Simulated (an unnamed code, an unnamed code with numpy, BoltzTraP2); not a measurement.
# CaGaSiH: band edges, effective masses and transport, part 2 of 2

Aim: where do the bands of CaGaSiH have their extrema, how heavy are electrons and holes, and what Seebeck coefficient follows?

unnamed code; DFT PBEsol, scalar-relativistic, plane waves, PAW.

So far, gap on the ground-state mesh (eV): step 2 (a first look on a coarse mesh) 0.151; step 3 (the cell as tabulated) 0.167; step 4 (band mesh and path) 0.167; step 5 (curvature at the band edges) 0.167.

**6. Boltzmann transport at constant relaxation time (continued)**

The density of states has structure finer than the step of the table below, so its rows give means over 0.1 eV, whole bins alone (the curve runs from -1.5 to 1.66 eV). Peaks (eV: height): -1.10: 2.90, 1.52: 3.02.

Table of density of states by energy, zero at the valence-band maximum; means over each step:

energy (eV), density of states (states/eV/cell) and a bar:
```
     -1.4       2.30 #########################
     -1.3       2.34 #########################
     -1.2       2.43 ##########################
     -1.1       2.43 ##########################
     -1.0       1.18 #############
     -0.9       0.83 #########
     -0.8       0.62 #######
     -0.7       0.47 #####
     -0.6       0.36 ####
     -0.5       0.26 ###
     -0.4       0.18 ##
     -0.3       0.11 #
     -0.2       0.07 #
     -0.1       0.04 
      0.0       0.01 
      0.1       0.00 
      0.2       0.09 #
      0.3       0.23 ##
      0.4       0.37 ####
      0.5       0.51 #####
      0.6       0.71 ########
      0.7       0.82 #########
      0.8       0.88 #########
      0.9       0.95 ##########
      1.0       1.08 ############
      1.1       1.27 ##############
      1.2       1.47 ################
      1.3       1.72 ##################
      1.4       2.32 #########################
      1.5       2.81 ##############################
      1.6       2.53 ###########################
```

The hot, lightly doped rows show conduction by both carriers. Its onset is set by the gap, which a semilocal level does not get right.

Settings: bands on 18×18×12 points, 2230 star functions (5 a point), sums on 96×96×70; no shift of the gap.

The thermal density-of-states mass of electrons, 1.0 mₑ, agrees with 0.95 mₑ from the curvature and the valley count.

**7. BoltzTraP2**

A public code on the same bands checks the own sums.

This step: DFT PBEsol, scalar-relativistic, plane waves, PAW; rigid bands, constant relaxation time (BoltzTraP2 26.3.1).

Command:

```bash
> btp2 -vv -n 2 interpolate -m 5 -e -0.1 -E 0.1 boltztrap.boltztrap
> btp2 -vv -n 2 integrate interpolation.bt2 250:800:250
```

Run time: 4.5 s. Hardware: 2 threads of Arm Neoverse V2, shared host; peak memory 0.54 GiB; 4.8 s of CPU time.

Resolved: 1.6 or more steps of the interpolation mesh to the thermal or Fermi wavevector, and some 400 points in the thermal shell; interpolated between the rows of .condtens and .halltens to the stated doping; y agrees with x. Transport, by row:

```tsv
T (K)	doping (cm^-3, + holes)	mu - E_VBM (eV)	S x (uV/K)	S z (uV/K)	sigma/tau x (1/(Ω m s))	sigma/tau z (1/(Ω m s))	kappa_e/tau x (W/(m K s))	kappa_e/tau z (W/(m K s))	R_H xyz, B along z (cm³/C)	resolved by the mesh
250	-1.00e21	0.4494	-32.8	-50.2	1.06e20	3.50e19	6.21e14	2.30e14	-0.00336	no
250	-3.00e20	0.3039	-70.2	-69.3	3.68e19	8.48e18	2.09e14	5.49e13	-0.0117	no
250	-1.00e20	0.232	-113.2	-107.8	1.36e19	3.26e18	6.74e13	1.73e13	-0.0327	no
250	-3.00e19	0.1871	-220.1	-181.5	4.00e18	1.13e18	1.53e13	5.65e12	-0.115	no
250	-1.00e19	0.1566	-324.3	-261	1.20e18	4.03e17	4.50e12	2.01e12	-0.41	no
250	-1.00e18	0.104	-505.7	-394.9	1.15e17	4.51e16	1.10e12	8.34e11	-4.28	no
250	1.00e18	0.0217	278.1	286.9	8.37e16	9.02e16	1.31e12	7.91e11	5.92	no
250	1.00e19	-0.0461	161.1	138.9	7.53e17	8.24e17	4.27e12	3.54e12	0.638	no
250	3.00e19	-0.0977	95	81.8	2.14e18	1.86e18	1.35e13	1.19e13	0.205	no
250	1.00e20	-0.1908	51.6	46.8	6.48e18	4.38e18	4.60e13	3.28e13	0.0611	no
250	3.00e20	-0.336	51.3	34	1.97e19	1.12e19	1.19e14	7.52e13	0.0186	no
250	1.00e21	-0.5562	22.3	3.1	6.17e19	3.45e19	3.92e14	1.67e14	0.0096	no
500	-1.00e21	0.4413	-60.7	-94.9	1.03e20	3.71e19	1.14e15	4.46e14	-0.0034	no
500	-3.00e20	0.2909	-118.7	-142.6	3.58e19	9.19e18	3.64e14	1.21e14	-0.0115	no
500	-1.00e20	0.2076	-193.4	-199.5	1.26e19	3.15e18	1.21e14	4.12e13	-0.0344	no
500	-3.00e19	0.1425	-285.9	-266.5	3.88e18	1.03e18	4.36e13	2.01e13	-0.112	no
500	-1.00e19	0.0953	-332.3	-234.1	1.49e18	4.53e17	3.87e13	2.42e13	-0.265	no
500	-1.00e18	0.0503	-217.9	10.8	7.34e17	3.44e17	5.81e13	2.81e13	-0.232	no
500	1.00e18	0.0359	-125.2	89.7	6.72e17	3.78e17	6.16e13	2.57e13	-0.0579	no
500	1.00e19	-0.014	140	184.3	9.13e17	7.42e17	4.59e13	1.68e13	0.366	no
500	3.00e19	-0.076	166.1	145.9	2.18e18	1.77e18	3.59e13	2.11e13	0.193	no
500	1.00e20	-0.1788	112.4	92.6	6.87e18	4.67e18	8.38e13	5.56e13	0.0593	no
500	3.00e20	-0.3245	78.6	67	1.99e19	1.15e19	2.54e14	1.43e14	0.0222	yes
500	1.00e21	-0.5496	50.2	41.5	6.32e19	3.12e19	7.94e14	3.70e14	0.0103	yes
750	-1.00e21	0.4279	-87.6	-129.8	9.86e19	3.83e19	1.53e15	6.65e14	-0.00343	no
750	-3.00e20	0.2679	-159.4	-197.5	3.40e19	9.98e18	4.95e14	2.01e14	-0.0115	no
750	-1.00e20	0.1695	-235.3	-252.2	1.21e19	3.41e18	2.08e14	1.01e14	-0.0332	yes
750	-3.00e19	0.091	-272.4	-211.3	4.59e18	1.46e18	1.90e14	1.13e14	-0.0756	no
750	-1.00e19	0.0501	-222.6	-88.1	3.00e18	1.17e18	2.38e14	1.26e14	-0.0758	no
750	-1.00e18	0.0274	-157.2	-4.5	2.58e18	1.17e18	2.62e14	1.23e14	-0.045	no
750	1.00e18	0.0221	-138.3	13.4	2.52e18	1.18e18	2.66e14	1.21e14	-0.0338	no
750	1.00e19	-0.0021	-46.1	82.9	2.41e18	1.32e18	2.69e14	1.08e14	0.0177	no
750	3.00e19	-0.0502	99.4	145.2	2.91e18	1.90e18	2.24e14	8.38e13	0.0969	yes
750	1.00e20	-0.1571	150.9	132.7	6.98e18	4.53e18	1.77e14	9.29e13	0.0602	no
750	3.00e20	-0.3072	113.7	96.9	2.00e19	1.13e19	3.81e14	2.08e14	0.0248	yes
750	1.00e21	-0.5375	74.1	66.1	6.31e19	3.05e19	1.14e15	5.71e14	0.0104	yes
```

**8. Outcome**

```json
{
 "gap": "0.167 eV, indirect",
 "valence-band maximum": "A",
 "conduction-band minimum": "M",
 "electron masses (mₑ)": "0.129, 0.278, 2.65",
 "electron valleys": "3",
 "hole masses (mₑ)": "0.254, 0.32, 0.32",
 "Seebeck coefficient at 300 K, n-type 1e19 cm⁻³ (x, y, z)": "-317, -317, -289 µV/K",
 "Seebeck coefficient at 300 K, p-type 1e19 cm⁻³ (x, y, z)": "173, 173, 155 µV/K"
}
```

In words: CaGaSiH has an indirect gap of 0.17 eV at this level, from A to M, with conductivity masses of 0.26 mₑ (from the curvature) for electrons and 0.29 mₑ for holes. The conduction valley is strongly anisotropic: its heaviest mass is 21 times its lightest. A second conduction valley lies only 0.182 eV higher and fills at high doping or temperature. At 1e20 cm⁻³ and 300 K the power factor over τ is larger for electrons, by a factor of 6.9; equal relaxation times are assumed, which favours heavy bands. At low doping and high temperature, carriers excited across this gap cut the Seebeck coefficient and raise the Lorenz number. Semilocal functionals usually give gaps that are too small, and light masses that are too light along with them. Spin–orbit coupling is left out, which can shift and split bands of the heavier elements. The cell is held at the given size, where this functional leaves a pressure of -2.3 GPa; gaps, masses and elastic constants belong to that cell.

[Launcher and loader lines and one remark on files are left out of these logs.]

[Logs are printed without paths, hosts, clocks, repeated set-up lines and the standing remarks that a program may print on its own settings, such as how far it seeks lower states.]

[Hosts, paths, dates, database ids (printed as entryN), source tags and the programs' standing remarks are cut or masked in the printed files.]
